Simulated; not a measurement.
# SrZrS3 (Pnma): a many-body input that goes wrong, and its mend

What is wrong with this input for SrZrS3 (Pnma)?

Program: an electronic-structure code. Level of theory: G0W0 on LDA, plane waves, PAW. Results are calculated unless marked as measured.

### Step 1. The structure

It takes space group Pnma (No. 62, orthorhombic). The conventional cell has a = 8.504 Å, b = 3.820 Å, c = 13.917 Å, α = 90.00°, β = 90.00°, γ = 90.00°. Nearest to Sr lie 9 S at 3.03 to 3.75 Å. Zr has 6 S at 2.45 to 2.62 Å nearest. Nearest to S lie 2 Zr at 2.56 Å and 3 Sr at 3.11 to 3.35 Å. S has 1 Zr at 2.45 Å and 4 Sr at 3.03 to 3.08 Å nearest. Nearest to S lie 3 Zr at 2.58 to 2.62 Å and 2 Sr at 3.05 to 3.75 Å. Farther neighbours and most contacts between anions are not listed.

Geometry: measured lattice cell, ions relaxed with LDA; the structure entry is the Materials Project's. The runs that relaxed it are not among those shown. The default PAW set here is soft_2. Its files were made with PBE.

### Step 2. First try

Input file input.yaml:

```yaml
crystal:
  lattice:
    - [8.504, 0.0, 0.0]
    - [0.0, 3.82, 0.0]
    - [0.0, 0.0, 13.917]
  atoms:
    - { symbol: Sr, position: [0.0639569383, 0.25, 0.1809669861] }
    - { symbol: Sr, position: [0.9360430617, 0.75, 0.8190330139] }
    - { symbol: Sr, position: [0.5639569383, 0.25, 0.3190330139] }
    - { symbol: Sr, position: [0.4360430617, 0.75, 0.6809669861] }
    - { symbol: Zr, position: [0.6733195468, 0.75, 0.0554089213] }
    - { symbol: Zr, position: [0.1733195468, 0.75, 0.4445910787] }
    - { symbol: Zr, position: [0.8266804532, 0.25, 0.5554089213] }
    - { symbol: Zr, position: [0.3266804532, 0.25, 0.9445910787] }
    - { symbol: S, position: [0.6626736242, 0.75, 0.4842720432] }
    - { symbol: S, position: [0.2073510717, 0.25, 0.7845789962] }
    - { symbol: S, position: [0.4866046753, 0.25, 0.1053468256] }
    - { symbol: S, position: [0.9866046753, 0.25, 0.3946531744] }
    - { symbol: S, position: [0.3373263758, 0.25, 0.5157279568] }
    - { symbol: S, position: [0.0133953247, 0.75, 0.6053468256] }
    - { symbol: S, position: [0.1626736242, 0.75, 0.0157279568] }
    - { symbol: S, position: [0.7073510717, 0.25, 0.7154210038] }
    - { symbol: S, position: [0.2926489283, 0.75, 0.2845789962] }
    - { symbol: S, position: [0.7926489283, 0.75, 0.2154210038] }
    - { symbol: S, position: [0.8373263758, 0.25, 0.9842720432] }
    - { symbol: S, position: [0.5133953247, 0.75, 0.8946531744] }
kpoints:
  mp_grid: { grid: [2, 4, 2], shift: [0.5, 0.5, 0.5] }
hamiltonian:
  xc: lda
scf:
  occupations: { method: fixed }
gw:
  n_empty_bands: 477
  ecut_chi: 60
  qp_bands: [v2, c2]
  qp_kpoints: band_edges
  screening: { model: contour_deformation }
```

On the command line:

```bash
dft run input.yaml --threads 32 --pin off --max-ram 129024MiB --backend cuda --events-out ev --progress --plain --runs-dir out --devices 1 --max-vram 157GiB  # rebuilt from the run's record
```

Numbers of over 12 decimals in the logs are rounded to 6 here.

The program printed:

```text
Error: gw: with kpoints.mp_grid.shift ≠ [0,0,0] (counting kpoints.further_shifts) — the screening and self-energy sums and their Coulomb-singularity correction are built for an unshifted (Γ-centred) SCF mesh only — a shifted mesh is not wired; use shift: [0,0,0]
```

Run time: 0.03 s. Hardware: 32 threads of Arm Neoverse V2, shared host; peak memory 0.018 GiB.

**What went wrong?**

The program refused the input before any cycle.

The program's message: “Error: gw: with kpoints.mp_grid.shift ≠ [0,0,0] (counting kpoints.further_shifts) — the screening and self-energy sums and their Coulomb-singularity correction are built for an unshifted (Γ-centred) S …”

The fault: shifted k mesh. The sums over q need a Γ-centred mesh.

### Step 3. A better input

Now the one-shot GW correction: screening in the RPA, then the self-energy of the levels asked for.

Changes to input.yaml since step 2:

```diff
@@ -27,3 +27,3 @@
 kpoints:
-  mp_grid: { grid: [2, 4, 2], shift: [0.5, 0.5, 0.5] }
+  mp_grid: { grid: [2, 4, 2] }
 hamiltonian:
@@ -33,4 +33,4 @@
 gw:
-  n_empty_bands: 477
-  ecut_chi: 60
+  n_empty_bands: 627
+  ecut_chi: 72
   qp_bands: [v2, c2]
```

The program printed:

```text
GPUs: using 1 of 1 available (devices: 1).
[...]
device memory: the entry about to start is reckoned to put 13.6 GiB on a device that reports 182.5 GiB free (of which the cap on the GPU budget leaves the run 157.0 GiB)
GPU FFT provider: cuFFT
GPU libraries: cuBLAS 13.8.1, cuFFT 12.4.0, cuSOLVER 12.3.2
GPU matrix products: emulated (plane waves: as basis.precision tells), large ones in fixed point in workspaces of 1.00 GiB
Crystal: 20 atoms, lattice volume = 452.098 Å³
Basis set: ecut = 420 eV, 8843 PW (Γ)
Bands: 100, of which v1, the nominal top of the filled ones, is band 80 counted from 1 (79 counted from 0)
Symmetry: 8 space group operations
[...]
k-points: 12 of 16
[...]
GPU buffer pool allocated for 155520 grid points (all kernels)
GPU transforms: local potential and band sums: pruned to the plane-wave sphere, on 60×25×96
[...]
0    79      7.7069   -17.7112     1.9870   -15.6203  0.7398     7.6028     7.6030  root
     0    80      7.9304   -18.0322     1.9235   -16.0246  0.7440     7.8462     7.8464  root
     0    81      8.3034    -8.6500    -4.0859   -13.5006  0.7640     9.0803     9.0680  root
     0    82      8.6335    -9.6807    -4.1172   -14.5686  0.7524     9.4172     9.4042  root
     1    79      7.8108   -17.8220     1.9287   -15.8032  0.7422     7.7206     7.7208  root
     1    80      7.8108   -17.8220     1.9287   -15.8032  0.7422     7.7206     7.7208  root
     1    81      8.4491    -9.0693    -4.1200   -13.9613  0.7594     9.2345     9.2211  root
     1    82      8.4491    -9.0693    -4.1200   -13.9613  0.7594     9.2345     9.2211  root
[...]
8    79      7.2068   -17.8792     2.1619   -15.5653  0.7405     7.0543     7.0548  root
     8    80      7.2068   -17.8792     2.1619   -15.5653  0.7405     7.0543     7.0548  root
     8    81      9.3826   -10.0139    -4.4976   -15.3861  0.7487    10.2773    10.2572  root
     8    82      9.3826   -10.0139    -4.4976   -15.3861  0.7487    10.2773    10.2572  root
[key lines of the parts left out:]
SCF converged after 8 iterations
Free energy (F): -40559.086028 eV
Fermi energy:    7.930449 eV
```

Run time: 18 s. Hardware: 1 × NVIDIA GB200 with 32 threads; peak memory 3.8 GiB; 59 s of CPU time.

In the SCF lines HF is the Harris–Foulkes energy and dr2 the Hartree energy of the density residual, in eV; the loop may stop once dr2 is under the threshold and the program's other checks hold. Hψ counts applications of the Hamiltonian.

This step gave:

```yaml
bands_summed: 707
rpa_eps_infinity_on_this_mesh_eigenvalues: 7.171, 7.464, 10.57
plane_waves_in_the_screening_matrix: 641
q_points_in_the_mesh: 16
g0w0_gap_on_the_mesh: 1.222 eV
k_of_the_valence_top: 0, 0, 0
k_of_the_conduction_bottom: 0, 0, 0
starting_gap_on_the_mesh: 0.3730 eV
z_at_the_valence_top: 0.7440
z_at_the_conduction_bottom: 0.7640
least_direct_g0w0_gap_on_the_computed_points: 1.222 eV
```

The gap on the mesh goes from 0.37 eV to 1.22 eV, a correction of +0.85 eV. Between the two edge states, bare exchange in place of the xc potential would open the gap by 6.86 eV, and correlation takes back 6.01 eV.

### Step 4. Outcome

* first try: refused after 0.03 s
* better run: G0W0 gap on the mesh 1.22 eV (2×4×2 mesh, 627 empty bands, screening to 72 eV)

**Reading.** The second run differs in: empty bands, screening cutoff (eV) and mesh shift. Bands and cutoff are finite, so the gap is not at the basis limit. The miss can reach some tenths of an eV and take either sign; the mesh is an error of its own. The 2×4×2 mesh is coarse for this cell (its supercell is 15 Å along the shortest edge). The RPA ε∞ on it, from the LDA start, is 7.17, 7.46 and 10.57; such meshes misread the long-range screening, most where the gap is narrow. The many-body steps are scalar-relativistic: spin-orbit coupling is not in them.

[Paths, hosts, dates, memory and timing lines, banners, echoed tables and standing remarks are left out of the program output.]

[Logs are printed without paths, hosts, clocks, repeated set-up lines and the standing remarks that a program may print on its own settings, such as how far it seeks lower states.]

[Runs of the session that timed out or met a known fault of the program may be left out.]

[Cells called generated may have been cut or substituted from an entry of the Crystallography Open Database or the Materials Project.]

[Hosts, paths, dates, database ids (printed as entryN), source tags and the programs' standing remarks are cut or masked in the printed files.]
